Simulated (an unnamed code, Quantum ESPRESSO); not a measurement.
## CdS (Hawleyite): what goes wrong in a phonon run

Aim: a sound run on CdS (Hawleyite), then inputs with one fault each.

Main program and level: Quantum ESPRESSO 7.5; DFT LDA, scalar-relativistic, plane waves, GBRV ultrasoft pseudopotentials.

Most raw output is cut from this account.

### Step 1. The starting structure

Symmetry: F-43m, No. 216, cubic system. Conventional cell: a = 5.764 Å, b = 5.764 Å, c = 5.764 Å, α = 90.00°, β = 90.00°, γ = 90.00°. Nearest to Cd lie 4 S at 2.50 Å. S has 4 Cd at 2.50 Å nearest. Farther neighbours and most contacts between anions are not listed.

### Step 2. Ground state

Perturbation theory inherits every error of the wavefunctions, so the threshold is set near the limit of the arithmetic. With a gap, occupations are fixed, which also allows the response to an electric field.

File scf.in:

```
&CONTROL
  calculation = 'scf'
  prefix      = 'x'
  outdir      = './tmp'
  pseudo_dir  = './pseudo'
  tprnfor     = .true.
  tstress     = .true.
/
&SYSTEM
  ibrav       = 0
  nat         = 2
  ntyp        = 2
  ecutwfc     = 40.0
  ecutrho     = 240.0
  occupations = 'fixed'
  nbnd        = 11
/
&ELECTRONS
  conv_thr         = 1.0d-12
  mixing_beta      = 0.7
  electron_maxstep = 100
/
ATOMIC_SPECIES
 Cd    112.4140  Cd.upf
 S      32.0600  S.upf
CELL_PARAMETERS angstrom
    -2.882011186    0.000000000    2.882011186
     0.000000000    2.882011186    2.882011186
    -2.882011186    2.882011186    0.000000000
ATOMIC_POSITIONS crystal
 Cd     0.000000000   0.000000000   0.000000000
 S      0.250000000   0.250000000   0.250000000
K_POINTS automatic
 8 8 8 0 0 0
```

Run with:

```sh
OMP_NUM_THREADS=1 mpirun -n 4 pw.x -nk 4 -in scf.in > scf.out
```

Elapsed: 5.2 s, on 4 MPI ranks of Arm Neoverse V1, shared host.

Numbers from this step:

```yaml
volume_per_atom: 23.94 Å³
pressure: -0.09200 GPa
gap_on_the_k_mesh: 0.9033 eV
```

The cell stands at -0.092 GPa, close enough for phonons.

### Step 3. Zone-centre response

At q = 0 one unit cell holds all displacements; symmetry groups them into irreducible representations that are solved one by one. The response to a field gives ε∞ and the Born charges, which polar modes need.

File ph.in:

```
phonons
&INPUTPH
  prefix = 'x'
  outdir = './tmp'
  fildyn = 'g.dyn'
  tr2_ph = 1.0d-18
  epsil  = .true.
/
0.000000000 0.000000000 0.000000000
```

Run with:

```sh
OMP_NUM_THREADS=1 mpirun -n 4 ph.x -nk 4 -in ph.in > ph.out
```

Wall time 71 s (4 MPI ranks); 4.7 min of CPU time.

This step gave:

- miss of the charge sum rule: 0.01909 e
- largest acoustic frequency at the zone centre before the sum rule: -6.53 cm⁻¹
- highest optical zone-centre mode (no LO-TO term): 244.7 cm⁻¹
- lowest optical zone-centre mode: 244.7 cm⁻¹
- mean high-frequency dielectric constant: 7.685
- largest Born charge in size (third of the trace): 2.203 e

Born charge (rows field, columns displacement), before the sum rule (e), principal values of the symmetric part by kind of site:

| atom | atoms with these values | low | middle | high | mean |
| --- | --- | --- | --- | --- | --- |
| Cd1 | 1 | 2.18 | 2.18 | 2.18 | 2.18 |
| S2 | 1 | -2.20 | -2.20 | -2.20 | -2.20 |

In full for Cd1:

```
2.18 0.00 0.00
0.00 2.18 0.00
0.00 0.00 2.18
```

High-frequency dielectric tensor:

```
7.69 0.00 0.00
0.00 7.69 0.00
0.00 0.00 7.69
```

The acoustic modes at Γ come out as far as 6.5 cm⁻¹ from zero, where they should vanish, a small numerical error; the Born charges miss their sum rule by 0.019 e, which is good.

### Step 4. Zone-centre response: ldisp without a mesh

A fault is put into the input on purpose.

It starts from a fresh copy of the ground state of step 2.

File ph.in:

```
phonons
&INPUTPH
  prefix = 'x'
  outdir = './tmp'
  fildyn = 'b.dyn'
  tr2_ph = 1.0d-18
  epsil  = .true.
  ldisp  = .true.
/
0.000000000 0.000000000 0.000000000
```

Wall time 1.1 s (4 MPI ranks).

The program refused the input: “Error in routine phq_readin (1): nq1, nq2, and nq3 must be greater than 0”.

The fault: ldisp without a mesh.

ldisp needs nq1, nq2 and nq3.

### Step 5. Zone-centre response: too few response iterations

It starts from a fresh copy of the ground state of step 2.

File ph.in:

```
phonons
&INPUTPH
  prefix   = 'x'
  outdir   = './tmp'
  fildyn   = 'b.dyn'
  tr2_ph   = 1.0d-18
  epsil    = .true.
  niter_ph = 3
/
0.000000000 0.000000000 0.000000000
```

Run time: 13 s. Hardware: 4 MPI ranks.

The run ended with an error.

The fault: too few response iterations.

The loop was cut before tr2_ph was met; niter_ph has to be raised, or the run recovered.

### Step 6. Outcome

```
Ldisp without a mesh (ph.x)        : refused: Error in routine phq_readin (1): nq1, nq2, and nq3 must be greater than 0
Too few response iterations (ph.x) : stopped with an error
```

**Reading.** An error message ends the chain for ldisp without a mesh. With too few response iterations the run ends without a converged result.

[Host names and launcher messages were left out of these logs when they were recorded.]

[Logs are printed without paths, hosts, clocks, repeated set-up lines and the standing remarks that a program may print on its own settings, such as how far it seeks lower states.]

[Hosts, paths, dates, database ids (printed as entryN), source tags and the programs' standing remarks are cut or masked in the printed files.]
